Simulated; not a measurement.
# Optical spectrum of ZnH2S2 (model structure), level by level

Aim: to see which settings the spectrum of ZnH2S2 (model structure) depends on, and what each costs. The structure is a model built here, which may or may not match a known phase. It was built so: All Mn replaced by Zn and O replaced by S in the P-3m1 structure of MnH2O2.

Program: an electronic-structure code. Level of theory: DFT, PBE, plane-wave PAW, default files, scalar-relativistic, independent-particle optical response without local fields. Results are calculated unless marked as measured.

## 1. The starting structure

The structure is trigonal, space group P-3m1 (No. 164). The conventional cell has a = 3.786 Å, b = 3.786 Å, c = 5.219 Å, α = 90.00°, β = 90.00°, γ = 120.00°. Zn has 6 S at 2.48 Å nearest. S has 1 H at 1.15 Å and 3 Zn at 2.48 Å nearest. Nearest to H lie 1 S at 1.15 Å. All Mn replaced by Zn and O replaced by S in the P-3m1 structure of MnH2O2. Farther neighbours and most contacts between anions are not listed.

## 2. Relaxation

The structure was built or cut out here, so it is relaxed before any spectrum is computed.

This step: DFT, PBE, plane-wave PAW, default files, scalar-relativistic, relaxation.

Contents of input.yaml:

```yaml
crystal:
  lattice:
    - [3.78581081, 0.0, 0.0]
    - [-1.89290541, 3.27860834, 0.0]
    - [0.0, 0.0, 5.21859459]
  atoms:
    - { symbol: Zn, position: [0.0, 0.0, 0.0] }
    - { symbol: S, position: [0.66666667, 0.33333333, 0.774] }
    - { symbol: S, position: [0.33333333, 0.66666667, 0.226] }
    - { symbol: H, position: [0.66666667, 0.33333333, 0.554] }
    - { symbol: H, position: [0.33333333, 0.66666667, 0.446] }
kpoints:
  mp_grid: { grid: [7, 7, 5] }
scf:
  occupations: { method: fermi_dirac, width: 0.05 }
hamiltonian:
  xc: pbe
  pseudopotentials: { kind: paw }
output:
  forces: true
  stress: true
relax:
  f_tol: 0.02
  max_steps: 50
  cell: {}
```

Run with:

```sh
> dft run input.yaml --threads 2 --pin off --max-ram 5120MiB --backend cpu --events-out ev --progress --plain --runs-dir out
```

Numbers of over 12 decimals in the logs are rounded to 6 here.

The program printed:

```text
Engine: dft, aarch64-unknown-linux-gnu
Pseudopotentials: kind: paw
Pseudopotential: Zn, paw, valence charge 12, recommended cutoff 420 eV (normal), Zn.paw
Pseudopotential: S, paw, valence charge 6, recommended cutoff 420 eV (normal), S.paw
Pseudopotential: H, paw, valence charge 1, recommended cutoff 420 eV (normal), H.paw
Functional definition: PBE
  parameter kappa = 0.804
[...]
cell:  # Å, volume = 82.7551 Å³
    - [3.902448, 2.97568965641863e-9, 6.533680625063135e-17]
    - [-1.951224, 3.379619, -3.2668403125315656e-17]
    - [9.006427433897045e-17, 0, 6.274654]
  atoms:
    - { symbol: Zn, position: [0, 0, -2.659296017055514e-19] }
    - { symbol: S, position: [0.666667, 0.333333, 0.808845] }
    - { symbol: S, position: [0.333333, 0.666667, 0.191155] }
    - { symbol: H, position: [0.666667, 0.333333, 0.592617] }
    - { symbol: H, position: [0.333333, 0.666667, 0.407383] }
[key lines of the parts left out:]
SCF converged after 7 iterations
Free energy (F): -5156.176911 eV
Fermi energy:    4.292398 eV
P = ⅓ Tr σ = -0.0035 GPa (-0.035 kbar)
```

It took 18 s on 2 threads of Arm Neoverse V1, shared host; peak memory 0.38 GiB.

The steps of the relaxation:

```tsv
step	energy less that of the first step (eV)	largest force component (eV/Å)	pressure (GPa)	volume (Å³)
1	0.0000	8.6979	22.78	64.77
2	-1.3438	3.2385	8.80	70.86
3	-1.6656	1.0996	2.05	74.98
4	-1.6872	0.3055	0.64	80.15
5	-1.7141	0.0272	-0.03	78.94
6	-1.7153	0.0283	-0.07	79.20
7	-1.7156	0.0101	-0.02	79.52
8*	-1.7336	0.0076	0.15	79.52
9	-1.7357	0.0080	0.19	80.59
10	-1.7363	0.0180	0.13	82.02
11	-1.7361	0.0300	-0.06	82.49
12	-1.7361	0.0009	0.00	82.76
13*	-1.7378	0.0007	0.00	82.76
```

Relaxation steps marked * repeat the geometry before them on a plane-wave basis chosen anew for their cell, so energy and pressure can jump there.

Forces are held to the 12 operations that the run works with; a distortion that breaks them can't arise in this run.

```tsv
cell as run	before	after	change
a (Å)	3.786	3.902	+3.1 %
b (Å)	3.786	3.902	+3.1 %
c (Å)	5.219	6.275	+20.2 %
volume (Å³/atom)	12.95	16.55	+27.8 %
```

The atoms that moved most (Å, as changes of fractional coordinates times the final cell):

```tsv
atom	dx	dy	dz	length
H5	0.000	0.000	-0.242	0.242
H4	0.000	0.000	0.242	0.242
S3	0.000	0.000	-0.219	0.219
S2	0.000	0.000	0.219	0.219
```

Final coordinates:

```xyz
5
Lattice="3.9024 0.0000 0.0000 -1.9512 3.3796 0.0000 0.0000 0.0000 6.2747" Properties=species:S:1:pos:R:3 pbc="T T T"
Zn    0.0000    0.0000    0.0000
S     1.9512    1.1265    5.0752
S     0.0000    2.2531    1.1994
H     1.9512    1.1265    3.7185
H     0.0000    2.2531    2.5562
```

The relaxation ends with a largest force component of 7.2e-4 eV/Å and a pressure of 0.00 GPa.

## 3. Spectrum

With the density converged, the vertical transitions are summed over the zone.

This step: DFT, PBE, plane-wave PAW, default files, scalar-relativistic, independent-particle optical response without local fields.

Contents of input.yaml:

```yaml
crystal:
  lattice:
    - [3.9024483996, 3.0e-09, 0.0]
    - [-1.9512242024, 3.3796194495, 0.0]
    - [0.0, 0.0, 6.2746544598]
  atoms:
    - { symbol: Zn, position: [0.0, 0.0, 0.0] }
    - { symbol: S, position: [0.6666666667, 0.3333333333, 0.8088451515] }
    - { symbol: S, position: [0.3333333333, 0.6666666667, 0.1911548485] }
    - { symbol: H, position: [0.6666666667, 0.3333333333, 0.5926165999] }
    - { symbol: H, position: [0.3333333333, 0.6666666667, 0.4073834001] }
kpoints:
  mp_grid: { grid: [7, 7, 4] }
scf:
  occupations: { method: fixed }
hamiltonian:
  xc: pbe
  pseudopotentials: { kind: paw }
output:
  optics:
    e_range: [0, 30]
    de: 0.05
    sigma: 0.1
    nscf_kmesh: { grid: [7, 7, 4] }
    bands: auto
```

The program printed:

```text
[...]
Crystal: 5 atoms, lattice volume = 82.755 Å³
Basis set: ecut = 420 eV, 1641 PW (Γ)
Bands: 18, of which v1, the nominal top of the filled ones, is band 13 counted from 1 (12 counted from 0)
[...]
k-points: 28 of 196
[...]
SCF 1 converged in 10 iterations: F = -5156.176955 eV  dr2 = 9.50e-12
[...]
SCF converged after 10 iterations
Free energy (F): -5156.176955 eV
[...]
Fermi energy:    3.092245 eV
[...]
(head of the table of spectra)
# eps_inf(xx yy zz) = 5.154418 5.154418 4.841895
# eps_inf_bands = all
# eps_inf_summed_bands(xx yy zz) = 5.125794 5.125794 4.814526
# eps_inf_completed(xx yy zz) = 5.154418 5.154418 4.841895
# k_sum = mesh_cells
# eps2_relative_error = 0.0005
# eps_inf_relative_error = 0.0037
# f_sum_n_eff(xx yy zz) = 16.116696 16.116696 16.412436 of n_electrons = 26.000000
# f_sum_n_eff_momentum_only(xx yy zz) = 18.715014 18.715014 19.015082
# n_bands = 65
# n_bands_set_by = photon_energy
# valid_up_to_ev = 36.380298
# evaluated_top_ev = 53.550000
# all_electron_strengths = true
# band_completion = completed
# lanczos_steps = 7
# wanted_up_to_ev = 28.243008
# change_inside_cells = 0.0002 (estimated)
```

It took 99 s on 2 threads; peak memory 0.75 GiB.

Numbers from this step:

- electronic dielectric constant ε∞, mean over x, y and z (by symmetry where fewer were run): 5.050
- absorption onset, first axis (α over 10⁴ cm⁻¹, or the direct gap if that lies higher): 2.654 eV
- main peak of Im epsilon, first axis: 5.144 eV
- centre of weight of the strongest loss peak in the window: 18.37 eV
- photocurrent from vertical transitions in a film 500 nm thick on a perfect mirror (two passes), AM1.5G, no front reflection, all carriers collected: 4.258 mA/cm²
- least direct gap on the mesh: 2.651 eV
- bands summed: 65
- spectra valid up to: 36.38 eV
- program's estimate of the k-sum error in Im epsilon: 0.05 %
- electrons in the f-sum: 16.12

The Im ε has structure finer than the step of the table below, so its rows give means over 1 eV, whole bins alone (the curve runs from 0 to 30 eV). Peaks (eV: height): E ∥ x or y 5.2: 14.2, 7.0: 6.76; E ∥ z 6.2: 9.63, 7.7: 9.81.

Im ε against photon energy; means over each step:

```tsv
photon energy (eV)	E ∥ x or y	E ∥ z
2	1.6e-4	0
3	1.04	0.0363
4	3.50	0.493
5	8.27	4.86
6	4.99	8.34
7	5.87	6.25
8	3.82	7.85
9	3.67	4.23
10	2.80	4.30
11	2.01	3.39
12	1.68	1.88
13	1.97	0.908
14	0.985	0.632
15	0.768	0.455
16	0.629	0.417
17	0.558	0.303
18	0.449	0.261
19	0.331	0.203
20	0.297	0.137
21	0.210	0.129
22	0.186	0.124
23	0.161	0.0885
24	0.137	0.0769
25	0.129	0.0896
26	0.110	0.0695
27	0.0907	0.0707
28	0.0867	0.0822
29	0.0861	0.0737
```

## 4. Static response, r2SCAN

A static field by perturbation theory: the induced potential is included, and the Born charges come with it.

This step: DFT, r2SCAN, plane-wave PAW, default files, scalar-relativistic, static field response by perturbation theory with local fields.

input.yaml: that of step 3 with these lines changed.

```diff
@@ -16,10 +16,4 @@
 hamiltonian:
-  xc: pbe
+  xc: r2scan
   pseudopotentials: { kind: paw }
-output:
-  optics:
-    e_range: [0, 30]
-    de: 0.05
-    sigma: 0.1
-    nscf_kmesh: { grid: [7, 7, 4] }
-    bands: auto
+dielectric: {}
```

The program printed:

```text
[...]
Crystal: 5 atoms, lattice volume = 82.755 Å³
Basis set: ecut = 500 eV, 2069 PW (Γ), exchange–correlation on 120×120×192 points (64 copies of the dense FFT grid, shifted against one another)
Bands: 18, of which v1, the nominal top of the filled ones, is band 13 counted from 1 (12 counted from 0)
[...]
k-points: 60 of 196 (irreducible under 2 space group operations, time reversal used)
[...]
SCF 1 converged in 9 iterations: F = -5170.851072 eV  dr2 = 4.54e-11
[...]
DFPT response loops at Γ: preconditioner auto → Resta (q_TF=auto, 2.250 Å⁻¹)  ε∞=4.6 (no band partly filled); β = 1.00, the filter's whole step (`scf.mixing.beta` (0.50) is not read by the response loops at its default; to damp them type it under 1.00, their step now; it binds the ground state too); Broyden in place of MSR1
[...]
Bands: 14, of which v1, the nominal top of the filled ones, is band 13 counted from 1 (12 counted from 0)
k-points: 72 of 256 (irreducible under 4 space group operations)
[...]
SCF 1 converged in 4 iterations: F = -5170.847654 eV  dr2 = 6.47e-9
[...]
SCF converged after 9 iterations
Free energy (F): -5170.851072 eV
[...]
Fermi energy:    2.807335 eV
[...]
ε∞ (high-frequency dielectric tensor):
[...]
solved inside a basis spanned on kpoints, on 8×8×4 k-points, its susceptibility summed on 12×12×6: ε∞ is read to err by 1.3e-2, Z* by 1.3e-2 e (field_mesh: kpoints solves on kpoints); Z* is corrected for what the basis lacks
```

Wall time 2.2 min (2 threads); peak memory 1.2 GiB; 4.4 min of CPU time.

Read-outs, printed or worked out from the files:

* electronic dielectric constant ε∞, mean over x, y and z (by symmetry where fewer were run): 4.189

ε∞ with local fields:

```
4.50 0.00 0.00
0.00 4.50 0.00
0.00 0.00 3.57
```

Diagonal elements. Born, by row:

```tsv
atom	Z*xx (e)	Z*yy (e)	Z*zz (e)
Zn1	2.776	2.776	1.425
S2	-1.346	-1.346	-0.792
S3	-1.346	-1.346	-0.792
H4	-0.042	-0.042	0.08
H5	-0.042	-0.042	0.08
```

The principal values of the ε∞ with local fields are 3.57, 4.50 and 4.50.

## 5. Another setting tried

In this try the input is made faulty on purpose, to show what that does.

This step: DFT, PBE, plane-wave PAW, default files, scalar-relativistic, independent-particle optical response without local fields.

input.yaml: that of step 4 with these lines changed.

```diff
@@ -15,5 +15,12 @@
   occupations: { method: fixed }
+  max_iter: 60
 hamiltonian:
-  xc: r2scan
+  xc: pbe
   pseudopotentials: { kind: paw }
-dielectric: {}
+output:
+  optics:
+    e_range: [10, 10]
+    de: 0.05
+    sigma: 0.1
+    nscf_kmesh: { grid: [7, 7, 4] }
+    bands: auto
```

The program printed:

```text
Error: invalid value for `output.optics.e_range`: [10, 10] eV must be finite with min < max
```

It took 0.04 s on 2 threads; peak memory 0.09 GiB.

The run ended with an error.

The program's message: “Error: invalid value for `output.optics.e_range`: [10, 10] eV must be finite with min < max”

The change that led to it: output.optics.e_range = [10, 10].

The cure is to go back to the base run's input.

## 6. Cutoff, 700 eV

The plane-wave cutoff bounds the basis of the wave functions.

input.yaml: that of step 5 with these lines changed.

```diff
@@ -15,3 +15,2 @@
   occupations: { method: fixed }
-  max_iter: 60
 hamiltonian:
@@ -19,5 +18,7 @@
   pseudopotentials: { kind: paw }
+basis:
+  ecutwfc: 700
 output:
   optics:
-    e_range: [10, 10]
+    e_range: [0, 30]
     de: 0.05
```

The program printed:

```text
[...]
Crystal: 5 atoms, lattice volume = 82.755 Å³
Basis set: ecut = 700 eV, 3453 PW (Γ)
Bands: 18, of which v1, the nominal top of the filled ones, is band 13 counted from 1 (12 counted from 0)
[...]
k-points: 28 of 196
[...]
SCF 1 converged in 10 iterations: F = -5156.185369 eV  dr2 = 8.90e-13
[...]
SCF converged after 10 iterations
Free energy (F): -5156.185369 eV
[...]
Fermi energy:    3.091139 eV
[...]
(head of the table of spectra)
# eps_inf(xx yy zz) = 5.153840 5.153840 4.841946
# eps_inf_bands = all
# eps_inf_summed_bands(xx yy zz) = 5.125193 5.125193 4.814553
# eps_inf_completed(xx yy zz) = 5.153840 5.153840 4.841946
# k_sum = mesh_cells
# eps2_relative_error = 0.0005
# eps_inf_relative_error = 0.0037
# f_sum_n_eff(xx yy zz) = 16.115710 16.115710 16.411416 of n_electrons = 26.000000
# f_sum_n_eff_momentum_only(xx yy zz) = 18.713276 18.713276 19.013199
# n_bands = 65
# n_bands_set_by = photon_energy
# valid_up_to_ev = 36.378379
# evaluated_top_ev = 53.550000
# all_electron_strengths = true
# band_completion = completed
# lanczos_steps = 9
# wanted_up_to_ev = 28.243008
# change_inside_cells = 0.0002 (estimated)
```

It took 2.1 min on 2 threads; peak memory 0.94 GiB; 4.1 min of CPU time.

This step gave:

| Item | Value |
| --- | --- |
| electronic dielectric constant ε∞, mean over x, y and z (by symmetry where fewer were run) | 5.050 |
| absorption onset, first axis (α over 10⁴ cm⁻¹, or the direct gap if that lies higher) | 2.655 eV |
| photocurrent from vertical transitions in a film 500 nm thick on a perfect mirror (two passes), AM1.5G, no front reflection, all carriers collected | 4.250 mA/cm² |
| least direct gap on the mesh | 2.652 eV |

The Im ε, E ∥ x or y has structure finer than the step of the table below, so its rows give means over 1 eV, whole bins alone (the curve runs from 0 to 30 eV). Peaks (eV: height): base run 5.2: 14.2, 7.0: 6.76; cutoff, 700 eV 5.2: 14.2, 7.0: 6.76.

The runs together, line E ∥ x or y. The Im ε, E ∥ x or y by photon energy; means over each step:

```tsv
photon energy (eV)	base run	cutoff, 700 eV
2	1.6e-4	1.6e-4
3	1.04	1.04
4	3.50	3.50
5	8.27	8.26
6	4.99	4.99
7	5.87	5.87
8	3.82	3.82
9	3.67	3.67
10	2.80	2.80
11	2.01	2.01
12	1.68	1.68
13	1.97	1.97
14	0.985	0.985
15	0.768	0.768
16	0.629	0.629
17	0.558	0.558
18	0.449	0.448
19	0.331	0.331
20	0.297	0.297
21	0.210	0.210
22	0.186	0.186
23	0.161	0.161
24	0.137	0.137
25	0.129	0.129
26	0.110	0.110
27	0.0907	0.0906
28	0.0867	0.0867
29	0.0861	0.0860
```

ε∞ stays at 5.05, the least direct gap stays at 2.65 eV, the onset stays at 2.65 eV and the main peak stays at 5.14 eV, at about the same cost.

## 7. Functional r2SCAN

The geometry of step 3 again, with the functional and the cutoff changed.

One rung up from the GGA: a meta-GGA.

This step: DFT, r2SCAN, plane-wave PAW, default files, scalar-relativistic, independent-particle optical response without local fields.

input.yaml: that of step 6 with these lines changed.

```diff
@@ -16,6 +16,4 @@
 hamiltonian:
-  xc: pbe
+  xc: r2scan
   pseudopotentials: { kind: paw }
-basis:
-  ecutwfc: 700
 output:
```

Total energies of two functionals don't compare. The cutoff isn't typed and follows the default for these files.

The program printed:

```text
[...]
Crystal: 5 atoms, lattice volume = 82.755 Å³
Basis set: ecut = 500 eV, 2069 PW (Γ), exchange–correlation on 120×120×192 points (64 copies of the dense FFT grid, shifted against one another)
Bands: 18, of which v1, the nominal top of the filled ones, is band 13 counted from 1 (12 counted from 0)
[...]
k-points: 28 of 196
[...]
SCF 1 converged in 10 iterations: F = -5170.851072 eV  dr2 = 3.71e-12
[...]
SCF converged after 10 iterations
Free energy (F): -5170.851072 eV
[...]
Fermi energy:    2.807339 eV
[...]
(head of the table of spectra)
# eps_inf(xx yy zz) = 4.601305 4.601305 4.429968
# eps_inf_bands = all
# eps_inf_summed_bands(xx yy zz) = 4.573831 4.573831 4.403650
# eps_inf_completed(xx yy zz) = 4.601305 4.601305 4.429968
# k_sum = mesh_cells
# eps2_relative_error = 0.0005
# eps_inf_relative_error = 0.0037
# f_sum_n_eff(xx yy zz) = 16.888713 16.888713 17.181743 of n_electrons = 26.000000
# f_sum_n_eff_momentum_only(xx yy zz) = 17.718683 17.718683 17.999825
# n_bands = 65
# n_bands_set_by = photon_energy
# valid_up_to_ev = 38.013677
# evaluated_top_ev = 55.750000
# all_electron_strengths = true
# band_completion = completed
# lanczos_steps = 7
# wanted_up_to_ev = 28.243008
# change_inside_cells = 0.0002 (estimated)
```

The job ended after 2.3 min (2 threads; peak memory 0.97 GiB; 4.5 min of CPU time).

Read-outs, printed or worked out from the files:

| Property | Result |
| --- | --- |
| electronic dielectric constant ε∞, mean over x, y and z (by symmetry where fewer were run) | 4.544 |
| absorption onset, first axis (α over 10⁴ cm⁻¹, or the direct gap if that lies higher) | 3.234 eV |
| main peak of Im epsilon, first axis | 5.628 eV |
| centre of weight of the strongest loss peak in the window | 19.03 eV |
| photocurrent from vertical transitions in a film 500 nm thick on a perfect mirror (two passes), AM1.5G, no front reflection, all carriers collected | 0.9330 mA/cm² |
| least direct gap on the mesh | 3.234 eV |
| spectra valid up to | 38.01 eV |
| electrons in the f-sum | 16.89 |

The Im ε, E ∥ x or y has structure finer than the step of the table below, so its rows give means over 1 eV, whole bins alone (the curve runs from 0 to 30 eV). Peaks (eV: height): base run 5.2: 14.2, 7.0: 6.76; functional r2SCAN 5.7: 13.0, 7.5: 6.20.

The runs together, line E ∥ x or y. Table of Im ε, E ∥ x or y by photon energy; means over each step:

```tsv
photon energy (eV)	base run	functional r2SCAN
2	1.6e-4	0
3	1.04	0.152
4	3.50	1.68
5	8.27	4.97
6	4.99	6.83
7	5.87	5.43
8	3.82	4.70
9	3.67	3.52
10	2.80	3.29
11	2.01	2.33
12	1.68	1.86
13	1.97	1.75
14	0.985	1.69
15	0.768	0.872
16	0.629	0.715
17	0.558	0.617
18	0.449	0.522
19	0.331	0.421
20	0.297	0.318
21	0.210	0.277
22	0.186	0.209
23	0.161	0.183
24	0.137	0.159
25	0.129	0.137
26	0.110	0.128
27	0.0907	0.113
28	0.0867	0.0878
29	0.0861	0.0862
```

ε∞ goes from 5.05 to 4.54, the least direct gap goes from 2.65 to 3.23 eV, the onset goes from 2.65 to 3.23 eV and the main peak goes from 5.14 to 5.63 eV, at 1.4 times the base run's time.

(Continued in part 2 of 2.)

[Logs are printed without paths, hosts, clocks, repeated set-up lines and the standing remarks that a program may print on its own settings, such as how far it seeks lower states.]

[Hosts, paths, dates, database ids (printed as entryN), source tags and the programs' standing remarks are cut or masked in the printed files.]
